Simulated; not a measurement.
Records of electronic-structure calculations.

### Structural relaxation of aqueous K+ and formate, 1.1 mol of salt per kg of water, from a frame at 300 K (152 atoms)

The cell holds 152 atoms: 51 O, 1 C, 99 H and 1 K. Cell: a = 11.521 Å, b = 11.521 Å, c = 11.521 Å, α = 90.0°, β = 90.0°, γ = 90.0°. 49 H2O, 1 K+, 1 formate placed at random, at 1.05 g/cm^3; overlaps pushed apart, then 10 ps at 420 K with Joung-Cheatham ions (J. Phys. Chem. B 112, 9020 (2008)); MMFF94 bonds, angles, torsions, charges and radii (Halgren, J. Comput. Chem. 17, 490 (1996)) in harmonic and 12-6 forms; SPC/E water (Berendsen, Grigera and Straatsma, J. Phys. Chem. 91, 6269 (1987)). Snapshot after 20 ps at 300 K and fixed volume.; then relaxed.

| Property | Result |
| --- | --- |
| method | Kohn-Sham DFT, PBE+D3(BJ), PAW (set soft_2), plane waves |
| program | unnamed code |
| settings of one run | cutoff 420 eV, 1×1×1 k-mesh, fixed occupations |
| cost | 3 runs, 4.6 min in all on 4 threads of AMD EPYC 9R45, shared host (the runs of this entry) |
| notes | One k-point samples the zone, so gaps and level spacings can miss the band edges. The program’s warnings: xc potential rough in thin density. The highest filled and lowest empty levels differ by 4.89 eV (at Γ alone); a semilocal functional tends to put such gaps too low. In a disordered cell it changes from sample to sample and from frame to frame. |
| energy change in the relaxation | -64.73 meV/atom |
| r.m.s. displacement | 0.98 Å |
| largest displacement | 2.589 Å |
| free energy per atom | -212.7249 eV/atom |
| pressure | -0.2829 GPa |
| r.m.s. force component | 0.00253 eV/Å |
| spacing of highest filled and lowest empty level | 4.892 eV |
| wall time of the 3 DFT runs | 4.6 min |

Relaxation lowers the energy by 64.7 meV/atom and moves atoms by 0.98 Å r.m.s.; the r.m.s. force component goes from 0.58 to 0.0025 eV/Å, the pressure goes from -2.2 to -0.28 GPa, and the gap from 4.21 to 4.89 eV. By the final cutoffs 2 of 108 bonded pairs parted and 0 joined. First to last step the energy falls by 9.838 eV; the largest move, 2.59 Å, is that of H24, with 1 other atom within 2 % of it.

[Hosts, paths, dates, database ids (printed as entryN), source tags and the programs' standing remarks are cut or masked in the printed files.]

[The MMFF94 radii named for the starting cell were scaled by 0.96; in molecules described by MMFF94, hydrogen bound to N, O or S took a small fixed 12-6 site in their place.]
